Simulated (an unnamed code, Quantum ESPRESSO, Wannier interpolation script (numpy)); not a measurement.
# Berry curvature and Hall response of MnSb

How large a transverse current does the Berry curvature of MnSb drive, and how does it follow the filling?

Program: the unnamed code. Level of theory: PBE, plane waves, spinors with spin–orbit coupling; Wannier interpolation. Results are calculated unless marked as measured.

The database entry behind the starting cell differs from later determinations by our own check (a about 0.5 % long), so it need not match the best structure at ambient conditions.

## Step 1: Starting point

Symmetry: P6_3/mmc, No. 194, hexagonal system. Conventional cell: a = 4.150 Å, b = 4.150 Å, c = 5.780 Å, α = 90.00°, β = 90.00°, γ = 120.00°. Nearest to Mn lie 6 Sb at 2.80 Å and 2 Mn at 2.89 Å. Sb has 6 Mn at 2.80 Å nearest. Farther neighbours are not listed.

The cell is taken from the Crystallography Open Database. 

## Step 2: SCF on spinors

Without spin–orbit coupling the anomalous Hall conductivity of a collinear magnet vanishes, so the run uses two-component states. It also sets the energy scale for the windows of the Wannier step. With the coupling on, the direction of the moments lowers the symmetry and decides which components may be finite. A path through the zone is solved too, as a test for the model.

Starting order: parallel moments, majority spin along (1.00, 0.00, 0.00).

Contents of input.yaml:

```yaml
crystal:
  lattice:
    - [4.15, 0.0, 0.0]
    - [-2.075, 3.5940054257, 0.0]
    - [0.0, 0.0, 5.78]
  atoms:
    - { symbol: Mn, position: [0.0, 0.0, 0.0], spin: 3.5, spin_axis: [1.0, 0.0, 0.0] }
    - { symbol: Mn, position: [0.0, 0.0, 0.5], spin: 3.5, spin_axis: [1.0, 0.0, 0.0] }
    - { symbol: Sb, position: [0.3333333333, 0.6666666667, 0.25] }
    - { symbol: Sb, position: [0.6666666667, 0.3333333333, 0.75] }
kpoints:
  mp_grid: { grid: [6, 6, 4] }
  band_path:
    path:
      - [0.0, 0.0, 0.0]
      - [0.5, 0.0, 0.0]
      - [0.3333333333, 0.3333333333, 0.0]
      - [0.0, 0.0, 0.0]
      - [0.0, 0.0, 0.5]
      - [0.5, 0.0, 0.5]
    npoints: 15
scf:
  occupations: { method: fermi_dirac, width: 0.05 }
  n_extra_bands: 30
  max_iter: 120
hamiltonian:
  xc: pbe
  pseudopotentials: { kind: nc_fr }
magnetization:
  noncollinear: true
  spin_orbit: true
basis:
  ecutwfc: 1040.0
output:
  write_bands: true
  eigenvalues: true
checkpoint:
  write: ck
```

Started as:

```sh
$ dft run input.yaml --threads 8 --pin off --max-ram 16384MiB --backend cpu --events-out ev --progress --plain --runs-dir out
```

Numbers of over 12 decimals in the logs are rounded to 6 here.

The program printed:

```text
Warning: basis.ecutwfc = 1040 eV is below the records' recommended 1306.14654 eV, and the density's cutoff is lower with it unless basis.ecutrho_ratio is high enough to keep the records' density cutoff: compare with a run at a higher cutoff
scf.n_extra_bands = 30 over 60 filled bands (N_el = 60.0): the run solves 90 bands
Engine: dft, aarch64-unknown-linux-gnu
Pseudopotentials: kind: nc_fr
Pseudopotential: Mn, nc_fr, valence charge 15, recommended cutoff 1306.14654 eV (normal), Mn.nc_fr.paw (PseudoDojo's, or run here from an input of PseudoDojo's: the run reads no file of this project's for it)
Pseudopotential: Sb, nc_fr, valence charge 15, recommended cutoff 1088.45545 eV (normal), Sb.nc_fr.paw (PseudoDojo's, or run here from an input of PseudoDojo's: the run reads no file of this project's for it)
Functional definition: PBE
  parameter kappa = 0.804
  parameter beta = 0.066725
  exchange = pbe_x(kappa = kappa, mu = beta*pi^2/3)
  correlation = pbe_c(beta = beta)
Crystal: 4 atoms, lattice volume = 86.209 Å³
Basis set: ecut = 1040 eV, 6547 PW (Γ)
Bands: 90, of which v1, the nominal top of the filled ones, is band 60 counted from 1 (59 counted from 0)
Symmetry: 4 space group operations + 4 with time reversal
Magnetic group: BNS 63.463 (UNI 561), of the structure as read, at distance tolerance 4.4e-5 Å
k-points: 39 of 144 (time reversal used)
Projection manifold: j_resolved (fully-relativistic pseudo-atomic orbitals)
Non-local potential: Mn, projectors of the file, l = 0: 2, l = 1: 4, l = 2: 4
Non-local potential: Sb, projectors of the file, l = 0: 2, l = 1: 4, l = 2: 4, l = 3: 4
Initial density: superposition of atomic densities (chi_scale 0.1, normalization cell)
Starting moments: Σ|m| = 7 μB on 2 of 4 sites
Initial wavefunctions: pseudopotential atomic-orbital guess
Functional: x = pbe(κ = 0.804, μ = 0.219515), c = pbe(β = 0.066725)
SCF iter   1: F=—  HF=-10873.700934 eV  |F-HF|=—  |Δ(HF+E_count)|=         —  Δρ=1.05e-1  dr2=6.52e0  dr2_m=2.18e0  ethr=3.10e-3  |M|=6.11e0 ∫|m|=6.66e0 μB  |m|>n=0.0e0 m-floor=0.0e0 τ_xc=0.0e0 mc-row=0.0e0  β_m=0.30  ⟨swp⟩=7.1  Hψ=17579  notcnv=0  defer=474
preconditioner: auto → Kerker (q_TF=auto, 2.568 Å⁻¹)  [metal: Δε(μ)=0.051 eV  Ē_g=9.062 eV  σ=0.050 eV  W_gap=0.25  n_scr=22 (ndim 8)  ℏωp=19.6 eV  f_vac=0.000  D(μ)=2.98/eV (n_scr^D=22)]
spin=Noncollinear: Kerker preconditioning applied to the charge; magnetization (m_x, m_y, m_z) channels mix plain (no charge-response kernel on spin).
SCF iter   2: F=—  HF=-10873.137990 eV  |F-HF|=—  |Δ(HF+E_count)|=   5.63e-1  Δρ=7.54e-2  dr2=6.02e-1  dr2_m=1.12e0  ethr=3.10e-3  |M|=6.48e0 ∫|m|=7.08e0 μB  |m|>n=0.0e0 m-floor=0.0e0 τ_xc=6.8e-3 mc-row=0.0e0  β_m=1.00  ⟨swp⟩=2.4  Hψ=4980  notcnv=0  defer=677
SCF iter   3: F=—  HF=-10873.380485 eV  |F-HF|=—  |Δ(HF+E_count)|=   2.42e-1  Δρ=1.81e-2  dr2=3.01e-1  dr2_m=2.81e-2  ethr=1.00e-3  |M|=6.61e0 ∫|m|=7.42e0 μB  |m|>n=0.0e0 m-floor=0.0e0 τ_xc=1.3e-2 mc-row=0.0e0  β_m=1.00  ⟨swp⟩=2.1  Hψ=6563  notcnv=0  defer=676
SCF iter   4: F=—  HF=-10873.328236 eV  |F-HF|=—  |Δ(HF+E_count)|=   5.22e-2  Δρ=1.13e-2  dr2=5.51e-2  dr2_m=2.54e-2  ethr=5.01e-4  |M|=6.75e0 ∫|m|=7.63e0 μB  |m|>n=0.0e0 m-floor=0.0e0 τ_xc=1.8e-2 mc-row=0.0e0  β_m=1.00  ⟨swp⟩=2.2  Hψ=5775  notcnv=0  defer=676
SCF iter   5: F=—  HF=-10873.329079 eV  |F-HF|=—  |Δ(HF+E_count)|=   8.43e-4  Δρ=5.32e-3  dr2=2.24e-2  dr2_m=2.70e-3  ethr=9.19e-5  |M|=6.81e0 ∫|m|=7.73e0 μB  |m|>n=0.0e0 m-floor=0.0e0 τ_xc=2.2e-2 mc-row=0.0e0  β_m=1.00  ⟨swp⟩=2.2  Hψ=4968  notcnv=0  defer=680
SCF iter   6: F=—  HF=-10873.328024 eV  |F-HF|=—  |Δ(HF+E_count)|=   1.06e-3  Δρ=2.86e-3  dr2=4.07e-3  dr2_m=2.62e-4  ethr=3.73e-5  |M|=6.81e0 ∫|m|=7.76e0 μB  |m|>n=0.0e0 m-floor=0.0e0 τ_xc=2.4e-2 mc-row=0.0e0  β_m=0.30  ⟨swp⟩=2.1  Hψ=4079  notcnv=0  defer=680
Mixer restart at iter 6: flushing history
spin-set hold released at iteration 6 (site moments contracting): the magnetisation degrees of freedom join the quasi-Newton model from the next iteration; the mixer history was flushed
SCF iter   7: F=—  HF=-10873.327602 eV  |F-HF|=—  |Δ(HF+E_count)|=   4.21e-4  Δρ=1.50e-3  dr2=1.28e-3  dr2_m=2.23e-4  ethr=6.79e-6  |M|=6.81e0 ∫|m|=7.76e0 μB  |m|>n=0.0e0 m-floor=0.0e0 τ_xc=2.6e-2 mc-row=0.0e0  β_m=0.43  ⟨swp⟩=1.9  Hψ=3527  notcnv=0  defer=680
SCF iter   8: F=—  HF=-10873.327668 eV  |F-HF|=—  |Δ(HF+E_count)|=   6.51e-5  Δρ=7.73e-4  dr2=6.21e-4  dr2_m=1.02e-4  ethr=2.13e-6  |M|=6.81e0 ∫|m|=7.76e0 μB  |m|>n=0.0e0 m-floor=0.0e0 τ_xc=3.0e-2 mc-row=0.0e0  β_m=0.69  ⟨swp⟩=1.1  Hψ=2825  notcnv=0  defer=680
SCF iter   9: F=—  HF=-10873.327872 eV  |F-HF|=—  |Δ(HF+E_count)|=   2.04e-4  Δρ=2.33e-4  dr2=6.01e-5  dr2_m=9.45e-7  ethr=1.04e-6  |M|=6.81e0 ∫|m|=7.77e0 μB  |m|>n=0.0e0 m-floor=0.0e0 τ_xc=3.6e-2 mc-row=0.0e0  β_m=0.86  ⟨swp⟩=2.0  Hψ=3741  notcnv=0  defer=680
SCF iter  10: F=—  HF=-10873.327862 eV  |F-HF|=—  |Δ(HF+E_count)|=   9.19e-6  Δρ=7.97e-5  dr2=2.71e-6  dr2_m=1.27e-6  ethr=1.00e-7  |M|=6.82e0 ∫|m|=7.77e0 μB  |m|>n=0.0e0 m-floor=0.0e0 τ_xc=3.7e-2 mc-row=0.0e0  β_m=0.93  ⟨swp⟩=2.0  Hψ=4210  notcnv=0  defer=680
SCF iter  11: F=—  HF=-10873.327864 eV  |F-HF|=—  |Δ(HF+E_count)|=   1.68e-6  Δρ=1.98e-5  dr2=4.25e-7  dr2_m=1.44e-8  ethr=4.51e-9  |M|=6.81e0 ∫|m|=7.77e0 μB  |m|>n=0.0e0 m-floor=0.0e0 τ_xc=3.7e-2 mc-row=0.0e0  β_m=0.94  ⟨swp⟩=2.0  Hψ=5003  notcnv=0  defer=680
SCF iter  12: F=-10873.327864 eV  HF=-10873.327864 eV  |F-HF|=2.60e-9  |Δ(HF+E_count)|=   1.46e-9  Δρ=2.70e-6  dr2=8.74e-9  dr2_m=2.06e-9  ethr=1.67e-10  |M|=6.81e0 ∫|m|=7.77e0 μB  |m|>n=0.0e0 m-floor=0.0e0 τ_xc=3.7e-2 mc-row=0.0e0  ⟨swp⟩=12.4  Hψ=16382  notcnv=0
SCF 1 converged in 12 iterations: F = -10873.327864 eV  dr2 = 8.74e-9
NSCF: frozen V_eff on 76 k-points
SCF converged after 12 iterations
Magnetization: |M| = 6.8149 μB,  M = (+6.8149, -0.0000, -0.0000) μB
Absolute magnetization: 7.7673 μB (∫|m|)
  site 0: m = (+3.5099, +0.0000, +0.0000) μB, |m| = 3.5099 μB  (R = 1.15 Å)
  site 1: m = (+3.5099, -0.0000, -0.0000) μB, |m| = 3.5099 μB  (R = 1.15 Å)
  site 2: m = (-0.1334, +0.0000, -0.0000) μB, |m| = 0.1334 μB  (R = 1.15 Å)
  site 3: m = (-0.1334, +0.0000, +0.0000) μB, |m| = 0.1334 μB  (R = 1.15 Å)
Free energy (F): -10873.327864 eV
Harris-Foulkes:  -10873.327864 eV  (|F-HF|=2.60e-9)
Internal energy: -10873.312759 eV  (E = F + TS)
E sigma→0 (E₀):  -10873.320311 eV
Entropy (-TS):   -0.015106 eV (-3.776 meV/atom)
Fermi energy:    12.402797 eV
--- Per-component energies (eV) ---
  E_band       = -819.471265
  E_kinetic    = 5536.778899
  E_local      = -7543.540747  (includes V_loc(G=0)·N_el)
  E_nonlocal   = -3010.326636
  E_hartree    = 2918.134758
  E_xc         = -2232.184334
  E_vxc        = -1638.648957  (∫ρ·V_xc dr)
  E_ewald      = -6542.174698
  E_smearing   = -0.015106  (= −TS)
  E_closure    = 0.000000  (closes the sum)
  Σ components = -10873.327864   (vs F -10873.327864, Δ=0.00e0)
--- Band table (eV; the first three rows and the last of 39) ---
  k-point 0: bands = [... 56 lower, 12.4961, 12.5633, 12.5687, 12.7975, 12.7979, 13.1232, 13.1232, 13.9665, ... 26 higher]
  k-point 1: bands = [... 56 lower, 11.7267, 12.6432, 12.6439, 13.1547, 13.1783, 13.4509, 13.4515, 13.6727, ... 26 higher]
  k-point 2: bands = [... 56 lower, 11.7617, 11.7617, 13.0303, 13.0303, 13.0328, 13.0328, 13.2385, 13.2385, ... 26 higher]
  k-point 38: bands = [... 56 lower, 11.1129, 11.1129, 11.3243, 11.3243, 12.8502, 12.8502, 13.3561, 13.3561, ... 26 higher]
```

It took 2.8 min on 8 threads of Arm Neoverse N1, shared host; peak memory 3.9 GiB; 22 min of CPU time.

This step gave:

- Fermi energy: 12.40 eV
- magnetization: 6.815 μB

Spin moment about the atom, smooth weight 0.5 Å wide by atom:

| atom | x (μB) | y (μB) | z (μB) | size |
| --- | --- | --- | --- | --- |
| Mn1 | 3.24 | 0.00 | 0.00 | 3.24 |
| Mn2 | 3.24 | 0.00 | 0.00 | 3.24 |
| Sb3 | -0.08 | 0.00 | 0.00 | 0.08 |
| Sb4 | -0.08 | 0.00 | 0.00 | 0.08 |

The run ends ferromagnetic, in the typed pattern.

The cutoff lies under the one recommended for these potentials, to save time; total energies need not be converged at it.

## Step 3: The Wannier set

Hall sums need up to millions of k-points, far too many to solve directly. Wannier functions carry the Hamiltonian from a coarse mesh to any point. States in the frozen window are kept exactly on the mesh, and the wide outer window gives the s and p orbitals states to project on.

Trial orbitals: Mn 4s, Mn 4p, Mn 3d, Sb 5s and Sb 5p (52 spinor functions). The windows are counted from the Fermi energy of the run before: outer to 32.1 eV above it, frozen to 3.0 eV.

input.yaml, the sections that differ from step 2:

```yaml
kpoints:
  mp_grid: { grid: [6, 6, 4] }
checkpoint:
  read: ck
  post_process_only: true
output:
  wannier:
    kmesh: [4, 4, 3]
    projections:
      - { species: Mn, l: s, shell: 4 }
      - { species: Mn, l: p, shell: 4 }
      - { species: Mn, l: d, shell: 3 }
      - { species: Sb, l: s, shell: 5 }
      - { species: Sb, l: p, shell: 5 }
    seedname: w
    disentanglement:
      window: [0.71, 44.53]
      frozen_window: [0.71, 15.4]
      conv_tol: 1.0e-07
      mix: 0.5
    minimise: true
    conv_tol: 1.0e-05
    max_iter: 1500
    write_tb: true
    ahc: { kmesh: [12, 12, 9], sigma_tolerance_s_per_cm: 25.0 }
# crystal, scf, hamiltonian, magnetization, basis: as in step 2
```

The program printed:

```text
[...]
Mn: the file doesn't list 4p, so it is added from the neutral free atom
[...]
Crystal: 4 atoms, lattice volume = 86.209 Å³
Basis set: ecut = 1040 eV, 6547 PW (Γ)
Bands: 90, of which v1, the nominal top of the filled ones, is band 60 counted from 1 (59 counted from 0)
Symmetry: 4 space group operations + 4 with time reversal
[...]
k-points: 39 of 144 (time reversal used)
Projection manifold: j_resolved (fully-relativistic pseudo-atomic orbitals)
[...]
Stability of the state it starts from, as read at its close in the noncollinear treatment: not read negative (Ritz values of 1 − χ₀K, real part plus size of imaginary part, from 0.74 to 0.96, by its mixing steps under the symmetry group of the SCF that read it)
Starting moments: Σ|m| = 7 μB on 2 of 4 sites; this step starts from the density that it was given
[...]
NSCF: frozen V_eff on 39 k-points
SCF 1: post-processed at a frozen density
[...]
WARN: eigensolver did not converge (k=0): 4 band(s) unlocked after 20 sweeps at ethr=2.85e-12 eV (storage-precision floor; scheduled 1.00e-12 eV) (lowest unlocked band 86, counted from 0; max residual 2.46e-2 eV among the unlocked bands, 2.46e-2 eV over every band; other slots of this pass that fall short are told together in one closing line; warning suppressed until the next SCF loop or pass starts)
WARN: eigensolver did not converge in 17 slots of this pass, the one above among them; of largest residual over every band (k=5): 5 band(s) unlocked (lowest unlocked band 85, counted from 0; max residual 3.52e-1 eV among the unlocked bands, 3.52e-1 eV over every band); of lowest unlocked band (k=5): band 85
the Wannier pass solved 17 of the 48 points of its mesh, and has the states at the others by symmetry: states obtained by the crystal's operations at points that were solved too leave a residual of 6.29e-13 eV (read by the count's bands and the next), within 1.11e-5 eV
[...]
post-processed at a frozen density (a non-self-consistent diagonalisation pass)
Frozen density: held to its close (this run's Kohn–Sham map moves it by 0.950 times the closing residual that it is held to, a close tighter than 2.5e-8 e/Å³ being held as that figure; up to 4 times is held)
Magnetization: |M| = 6.8149 μB,  M = (+6.8149, -0.0000, +0.0000) μB
Absolute magnetization: 7.7673 μB (∫|m|)
  site 0: m = (+3.5099, -0.0000, +0.0000) μB, |m| = 3.5099 μB  (R = 1.15 Å)
  site 1: m = (+3.5099, +0.0000, -0.0000) μB, |m| = 3.5099 μB  (R = 1.15 Å)
  site 2: m = (-0.1334, +0.0000, +0.0000) μB, |m| = 0.1334 μB  (R = 1.15 Å)
  site 3: m = (-0.1334, +0.0000, +0.0000) μB, |m| = 0.1334 μB  (R = 1.15 Å)
Free energy (F): -10873.327864 eV
[...]
Internal energy: -10873.312759 eV  (E = F + TS)
E sigma→0 (E₀):  -10873.320311 eV
Entropy (-TS):   -0.015106 eV (-3.776 meV/atom)
Fermi energy:    12.402797 eV
[...]
--- Band table (eV; the first three rows and the last of 39) ---
  k-point 0: bands = [... 56 lower, 12.4961, 12.5633, 12.5687, 12.7975, 12.7979, 13.1232, 13.1232, 13.9665, ... 26 higher]
  k-point 1: bands = [... 56 lower, 11.7267, 12.6432, 12.6439, 13.1547, 13.1783, 13.4509, 13.4515, 13.6727, ... 26 higher]
  k-point 2: bands = [... 56 lower, 11.7617, 11.7617, 13.0303, 13.0303, 13.0328, 13.0328, 13.2385, 13.2385, ... 26 higher]
  k-point 38: bands = [... 56 lower, 11.1129, 11.1129, 11.3243, 11.3243, 12.8502, 12.8502, 13.3561, 13.3561, ... 26 higher]
Wannier search: line search 1 of at most 1500: gauge-dependent spread (as the search counts it) 29.6378638 Å², largest recent change 1.2e1 Å² and fall left 8.7e-2 Å² against conv_tol 1.0e-5 Å², 0 stops escaped
WARN: <dir> 1798 periodic images of 1766 elements of H(R) lie 4.88e-4 to 1.95e-3 Å beyond their element's nearest image, near the 9.77e-4 Å window within which an element is shared among its images; whether they share it moves the interpolated H(k) by 1.0e-1 eV (Frobenius norm, root mean square over the Brillouin zone); at the model's own mesh points H(k) does not change
```

Run time: 6.8 min. Hardware: 8 threads; peak memory 5.1 GiB.

Read from the output:

```
gauge-invariant spread                         : 47.54 Å²
total spread                                   : 59.18 Å²
line searches of the spread                    : 37
subspace iterations                            : 130
mean miss of frozen states between mesh points : 0.01087 eV
```

w.ahc.toml

```text
mesh = [12, 12, 9]
sigma_tolerance_s_per_cm = 25.0
# the errors of sigma are of its sum over the zone: they say nothing of the Wannier model that is summed
dis_n_iter = 130
dis_converged = true
minimise_n_iter = 37
minimise_converged = true
minimise_end = "settled"
b_vectors_match_mmn = true
fermi_source = "both-meshes"

[[fermi]]
fermi_ev = 12.4097
sigma_source = "wannier-interpolation"
sigma_s_per_cm = [-144.3455, -3.8029, 27.0115]

[fermi.scan]
fermi_ev = 12.4097
bz_sum = "stratified"
sigma_s_per_cm = [-144.3455, -3.8029, 27.0115]
sigma_error_s_per_cm = [11.2868, 11.1966, 13.7651]
stratified_sigma_s_per_cm = [-144.3455, -3.8029, 27.0115]
stratified_standard_error_s_per_cm = [11.2868, 11.1966, 13.7651]
near_crossing_error_s_per_cm = 24.4735
filled_states_min_max = [19, 26]
cells_refined = 303

[fermi.scan.terms_ang2]
omega_bar = [-0.0053, -0.0001, -0.0001]
d_a = [0.0264, -0.0055, -0.0002]
d_d = [0.4900, 0.0191, -0.0952]
```

The run warns that some states missed the solver's threshold; the test on the path below shows whether that reached the model.

[end of part 1 of 2]

[Logs and program files are shortened in this print: banners, set-up blocks, solver, clock and traceback lines can be left out without a mark of their own.]

[Logs are printed without paths, hosts, clocks, repeated set-up lines and the standing remarks that a program may print on its own settings, such as how far it seeks lower states.]

[Hosts, paths, dates, database ids (printed as entryN), source tags and the programs' standing remarks are cut or masked in the printed files.]

[Where a cell is said to come from a database of computed structures, the database is the Materials Project.]

[Lattice constants of own cells that a recipe calls measured were typed without a cited source.]

[This study's Quantum ESPRESSO runs used version 7.5.]
